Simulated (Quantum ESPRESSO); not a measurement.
# BaMn2P2: which magnetic order is lowest, part 2 of 2

Aim: find out which collinear order of BaMn2P2 costs least.

Quantum ESPRESSO 7.5; PBE; plane waves with GBRV 1.5 PBE potentials, no spin-orbit coupling.

So far, absolute magnetization (μB): step 2 (start 1: ferro ++) 6.15.

### Step 3. Run 2 (antiferro +−)

File pw.py:

```python
from ase import Atoms
from ase.calculators.espresso import Espresso, EspressoProfile

atoms = Atoms(['Ba', 'Mn', 'Mn', 'P', 'P'],
    cell=[[-2.0185, 2.0185, 6.5305],
         [2.0185, -2.0185, 6.5305],
         [2.0185, 2.0185, -6.5305]],
    scaled_positions=[[0.0, 0.0, 0.0],
         [0.75, 0.25, 0.5],
         [0.25, 0.75, 0.5],
         [0.357, 0.357, 0.0],
         [0.643, 0.643, 0.0]],
    pbc=True,
    magmoms=[0.0, 3.5, -3.5, 0.0, 0.0])
input_data = {
    'control': {'calculation': 'scf', 'prefix': 'pwscf', 'outdir': './tmp', 'disk_io': 'nowf'},
    'system': {'ecutwfc': 40.0, 'ecutrho': 280.0, 'nbnd': 34, 'occupations': 'smearing', 'smearing': 'fd', 'degauss': 0.00734986, 'nspin': 2},
    'electrons': {'conv_thr': 1e-08, 'electron_maxstep': 150, 'mixing_beta': 0.3},
}
atoms.calc = Espresso(
    profile=EspressoProfile(command='mpirun -n 4 pw.x -nk 4', pseudo_dir='pseudo'),
    pseudopotentials={'Ba': 'ba_pbe_v1.uspp.F.UPF', 'Mn': 'mn_pbe_v1.5.uspp.F.UPF', 'P': 'p_pbe_v1.5.uspp.F.UPF'},
    input_data=input_data,
    kpts=(10, 10, 10),
    koffset=(0, 0, 0))
atoms.get_potential_energy()
energy = atoms.calc.results['free_energy']
print(f'free energy: {energy:.6f} eV')
print('site moments (muB):', atoms.get_magnetic_moments().round(3))
```

File espresso.pwi:

```
&CONTROL
   calculation      = 'scf'
   outdir           = './tmp'
   prefix           = 'pwscf'
   disk_io          = 'nowf'
   pseudo_dir       = 'pseudo'
/
&SYSTEM
   nbnd             = 34
   ecutwfc          = 40.0
   ecutrho          = 280.0
   occupations      = 'smearing'
   degauss          = 0.00734986
   smearing         = 'fd'
   nspin            = 2
   starting_magnetization(1) = 0.0
   starting_magnetization(2) = 3.5
   starting_magnetization(3) = -3.5
   starting_magnetization(4) = 0.0
   ntyp             = 4
   nat              = 5
   ibrav            = 0
/
&ELECTRONS
   electron_maxstep = 150
   conv_thr         = 1e-08
   mixing_beta      = 0.3
/
&IONS
/
&CELL
/
&FCP
/
&RISM
/
ATOMIC_SPECIES
Ba  137.327 ba_pbe_v1.uspp.F.UPF
Mn  54.938044 mn_pbe_v1.5.uspp.F.UPF
Mn1 54.938044 mn_pbe_v1.5.uspp.F.UPF
P  30.973761998 p_pbe_v1.5.uspp.F.UPF

K_POINTS automatic
10 10 10  0 0 0

CELL_PARAMETERS angstrom
-2.01850000000000 2.01850000000000 6.53050000000000
2.01850000000000 -2.01850000000000 6.53050000000000
2.01850000000000 2.01850000000000 -6.53050000000000

ATOMIC_POSITIONS angstrom
Ba  0.0000000000 0.0000000000 0.0000000000  
Mn  -0.0000000000 2.0185000000 3.2652500000  
Mn1 2.0185000000 0.0000000000 3.2652500000  
P  -0.0000000000 0.0000000000 4.6627770000  
P  -0.0000000000 0.0000000000 8.3982230000
```

Started as:

```sh
> OMP_NUM_THREADS=1 python3 pw.py > pw.log
```

The program printed:

```text
[banner, memory and clock lines left out]
free energy: -7129.633146 eV
site moments (muB): [ 0.     3.307 -3.307  0.     0.   ]

--- espresso.pwo ---
Program PWSCF v.7.5 starts

Warning: card &CELL ignored
Warning: card &FCP ignored
Warning: card &RISM ignored

     Message from routine setup:
     using ibrav=0 with symmetry is DISCOURAGED, use correct ibrav instead

     bravais-lattice index     =            0
     lattice parameter (alat)  =      13.4683  a.u.
     unit-cell volume          =     718.2250 (a.u.)^3
     number of atoms/cell      =            5
     number of atomic types    =            4
     number of electrons       =        50.00
     number of Kohn-Sham states=           34
     kinetic-energy cutoff     =      40.0000  Ry
     charge density cutoff     =     280.0000  Ry
     scf convergence threshold =      1.0E-08
     mixing beta               =       0.3000
     number of iterations used =            8  plain     mixing
     Exchange-correlation=  SLA  PW   PBX  PBC
                           (   1   4   3   4   0   0   0)

     celldm(1)=  13.468341  celldm(2)=   0.000000  celldm(3)=   0.000000
     celldm(4)=   0.000000  celldm(5)=   0.000000  celldm(6)=   0.000000

     crystal axes: (cart. coord. in units of alat)
               a(1) = (  -0.283213   0.283213   0.916286 )
               a(2) = (   0.283213  -0.283213   0.916286 )
               a(3) = (   0.283213   0.283213  -0.916286 )

     reciprocal axes: (cart. coord. in units 2 pi/alat)
               b(1) = ( -0.000000  1.765454  0.545681 )
               b(2) = (  1.765454 -0.000000  0.545681 )
               b(3) = (  1.765454  1.765454  0.000000 )

     PseudoPot. # 1 for Ba read from file:
     ba_pbe_v1.uspp.F.UPF
     Pseudo is Ultrasoft + core correction, Zval = 10.0

     PseudoPot. # 2 for Mn read from file:
     mn_pbe_v1.5.uspp.F.UPF
     Pseudo is Ultrasoft + core correction, Zval = 15.0

     PseudoPot. # 3 for Mn read from file:
     mn_pbe_v1.5.uspp.F.UPF
     Pseudo is Ultrasoft + core correction, Zval = 15.0

     PseudoPot. # 4 for P  read from file:
     p_pbe_v1.5.uspp.F.UPF
     Pseudo is Ultrasoft + core correction, Zval =  5.0

     atomic species   valence    mass     pseudopotential
     Ba               10.00   137.32700     Ba( 1.00)
     Mn               15.00    54.93804     Mn( 1.00)
     Mn1              15.00    54.93804     Mn( 1.00)
     P                 5.00    30.97376     P ( 1.00)

     Starting magnetic structure
     atomic species   magnetization
     Ba              0.000
     Mn              0.233
     Mn1            -0.233
     P               0.000

      8 Sym. Ops. (no inversion) found

   Cartesian axes

     site n.     atom                  positions (alat units)
         1        Ba     tau(   1) = (   0.0000000   0.0000000   0.0000000  )
         2        Mn     tau(   2) = (  -0.0000000   0.2832132   0.4581431  )
         3        Mn1    tau(   3) = (   0.2832132   0.0000000   0.4581431  )
         4        P      tau(   4) = (  -0.0000000   0.0000000   0.6542284  )
         5        P      tau(   5) = (  -0.0000000   0.0000000   1.1783442  )

     number of k points=   102  Fermi-Dirac smearing, width (Ry)=  0.0073

     Number of k-points >= 100: set verbosity='high' to print them.

     Dense  grid:    56809 G-vectors     FFT dimensions: (  72,  72,  72)

     Smooth grid:    24581 G-vectors     FFT dimensions: (  60,  60,  60)

     Check: negative core charge=   -0.000025
     Generating pointlists ...
     new r_m :   0.1974 (alat units)  2.6592 (a.u.) for type    1
     new r_m :   0.1421 (alat units)  1.9138 (a.u.) for type    2
     new r_m :   0.1421 (alat units)  1.9138 (a.u.) for type    3
     new r_m :   0.1421 (alat units)  1.9138 (a.u.) for type    4

     Initial potential from superposition of free atoms

     starting charge      48.9845, renormalised to      50.0000

     negative rho (up, down):  4.828E-02 4.828E-02
     Starting wfcs are   47 randomized atomic wfcs

     Self-consistent Calculation

     iteration #  1     ecut=    40.00 Ry     beta= 0.30
     Davidson diagonalization with overlap
     ethr =  1.00E-02,  avg # of iterations =  2.4

     negative rho (up, down):  4.651E-02 4.651E-02

     total energy              =    -523.60713868 Ry
     estimated scf accuracy    <       1.57596040 Ry

     total magnetization       =     0.00 Bohr mag/cell
     absolute magnetization    =     6.76 Bohr mag/cell

     iteration #  2     ecut=    40.00 Ry     beta= 0.30
     Davidson diagonalization with overlap
     ethr =  3.15E-03,  avg # of iterations =  2.7

     negative rho (up, down):  4.610E-02 4.610E-02

     total energy              =    -523.71438225 Ry
     estimated scf accuracy    <       2.20307392 Ry

     total magnetization       =     0.00 Bohr mag/cell
     absolute magnetization    =     5.83 Bohr mag/cell

     [... further iterations left out ...]

     iteration # 15     ecut=    40.00 Ry     beta= 0.30
     Davidson diagonalization with overlap
     ethr =  6.50E-11,  avg # of iterations =  3.2

     negative rho (up, down):  4.333E-02 4.333E-02

     total energy              =    -524.01841684 Ry
     estimated scf accuracy    <       0.00000001 Ry

     total magnetization       =    -0.00 Bohr mag/cell
     absolute magnetization    =     7.56 Bohr mag/cell

     iteration # 16     ecut=    40.00 Ry     beta= 0.30
     Davidson diagonalization with overlap
     ethr =  2.40E-11,  avg # of iterations =  1.3

     negative rho (up, down):  4.333E-02 4.333E-02

     Magnetic moment per site  (integrated on atomic sphere of radius R)
     atom   1 (R=0.197)  charge=  7.8853  magn=  0.0000
     atom   2 (R=0.142)  charge= 13.1020  magn=  3.3070
     atom   3 (R=0.142)  charge= 13.1020  magn= -3.3070
     atom   4 (R=0.142)  charge=  3.0927  magn=  0.0000
     atom   5 (R=0.142)  charge=  3.0927  magn=  0.0000

     End of self-consistent calculation

     Number of k-points >= 100: set verbosity='high' to print the bands.

     the Fermi energy is    10.4198 ev

!    total energy              =    -524.01841683 Ry
     estimated scf accuracy    <          4.7E-09 Ry
     smearing contrib. (-TS)   =      -0.00223865 Ry
     internal energy E=F+TS    =    -524.01617818 Ry

     The total energy is F=E-TS. E is the sum of the following terms:
     one-electron contribution =    -369.18965980 Ry
     hartree contribution      =     203.18761610 Ry
     xc contribution           =     -92.91928019 Ry
     ewald contribution        =    -265.09485429 Ry

     total magnetization       =    -0.00 Bohr mag/cell
     absolute magnetization    =     7.56 Bohr mag/cell

     convergence has been achieved in  16 iterations
```

It took 7 min on 4 MPI ranks of Arm Neoverse V1, shared host; peak memory 1.2 GiB.

Spin moment in the atom's sphere by atom:

| atom | spin moment in the atom's sphere (μB) |
| --- | --- |
| Ba1 | 0.00 |
| Mn2 | 3.31 |
| Mn3 | -3.31 |
| P4 | 0.00 |
| P5 | 0.00 |

Read from the output:

```
smearing term TS       : 0.03046 eV
magnetization          : 0 μB
absolute magnetization : 7.559 μB
final state            : antiferromagnetic
```

### Step 4. Start 3: no spin polarisation

Changes to pw.py since step 3:

```diff
@@ -12,7 +12,6 @@
          [0.643, 0.643, 0.0]],
-    pbc=True,
-    magmoms=[0.0, 3.5, -3.5, 0.0, 0.0])
+    pbc=True)
 input_data = {
     'control': {'calculation': 'scf', 'prefix': 'pwscf', 'outdir': './tmp', 'disk_io': 'nowf'},
-    'system': {'ecutwfc': 40.0, 'ecutrho': 280.0, 'nbnd': 34, 'occupations': 'smearing', 'smearing': 'fd', 'degauss': 0.00734986, 'nspin': 2},
+    'system': {'ecutwfc': 40.0, 'ecutrho': 280.0, 'nbnd': 34, 'occupations': 'smearing', 'smearing': 'fd', 'degauss': 0.00734986},
     'electrons': {'conv_thr': 1e-08, 'electron_maxstep': 150, 'mixing_beta': 0.3},
@@ -28,2 +27 @@
 print(f'free energy: {energy:.6f} eV')
-print('site moments (muB):', atoms.get_magnetic_moments().round(3))
```

Started as:

```sh
> OMP_NUM_THREADS=1 python3 pw.py > pw.log
```

The program printed:

```text
     [... lines left out ...]
free energy: -7128.182327 eV
--- espresso.pwo ---
Program PWSCF v.7.5 starts
     [... lines left out ...]
     number of atoms/cell      =            5
     [... lines left out ...]
     number of electrons       =        50.00
     number of Kohn-Sham states=           34
     kinetic-energy cutoff     =      40.0000  Ry
     charge density cutoff     =     280.0000  Ry
     scf convergence threshold =      1.0E-08
     [... lines left out ...]
     16 Sym. Ops., with inversion, found
     [... lines left out ...]
     number of k points=   102  Fermi-Dirac smearing, width (Ry)=  0.0073
     [... lines left out ...]
     iteration # 13     ecut=    40.00 Ry     beta= 0.30
     [... lines left out ...]
     the Fermi energy is    10.0743 ev
!    total energy              =    -523.91178355 Ry
     estimated scf accuracy    <          1.5E-09 Ry
     smearing contrib. (-TS)   =      -0.01923420 Ry
     [... lines left out ...]
     convergence has been achieved in  13 iterations
```

Run time: 3 min. Hardware: 4 MPI ranks; peak memory 0.76 GiB; 12 min of CPU time.

Read from the output:

```
smearing term TS : 0.2617 eV
final state      : non-magnetic (no spin polarisation)
```

### Step 5. The states side by side

An order is kept where moments of 0.15 μB or more survive with the typed signs; meshes match where a doubled cell samples the same k points as the first cell.

Orders:

| start | final state | typed order kept | energy over the lowest (meV a seeded atom) | largest site moment (μB) | net moment (μB a cell of the first run) | mesh matched | CPU time (s) |
| --- | --- | --- | --- | --- | --- | --- | --- |
| ferro ++ | ferromagnetic | yes | 352.6 | 2.669 | 5.485 | yes | 1826 |
| antiferro +- | antiferromagnetic | yes | 0 | 3.307 | 0 | yes | 1673 |
| no spin polarisation | non-magnetic | - | 725.4 | 0 | 0 | yes | 728.4 |

### Step 6. What came out

```
lowest state found      : antiferromagnetic (from antiferro +-)
largest site moment     : 3.31 μB
next state with moments : ferromagnetic, 353 meV a seeded atom higher
state without moments   : 725 meV a seeded atom higher
```

**Reading.** This is the lowest of 3 collinear or spinless starts, no proof of the ground state. A computed site moment is spin alone and hangs on the region that is counted: the program's spheres do not touch and miss the tail of the moment. Measured moments hold any orbital part as well, and belong to the order of the sample, which need not be the order of this run. Energies are free energies at an electronic temperature of 1160 K, which lowers moments and differences where the moments are itinerant.

Comparison with the measured values:

```
        quantity  measured   in the sphere
moment (Mn) (μB)       4.2  3.31 (-21.3 %)
```

Measured values from arxiv:0907.4094 (2009).

**Verdict.** The moment is off by -21.3 %. No cell relaxation is part of this session.

[Logs and program files are shortened in this print: banners, set-up blocks, solver, clock and traceback lines can be left out without a mark of their own.]

[Logs are printed without paths, hosts, clocks, repeated set-up lines and the standing remarks that a program may print on its own settings, such as how far it seeks lower states.]

[Hosts, paths, dates, database ids (printed as entryN), source tags and the programs' standing remarks are cut or masked in the printed files.]

[Where a cell is said to come from a database of computed structures, the database is the Materials Project.]
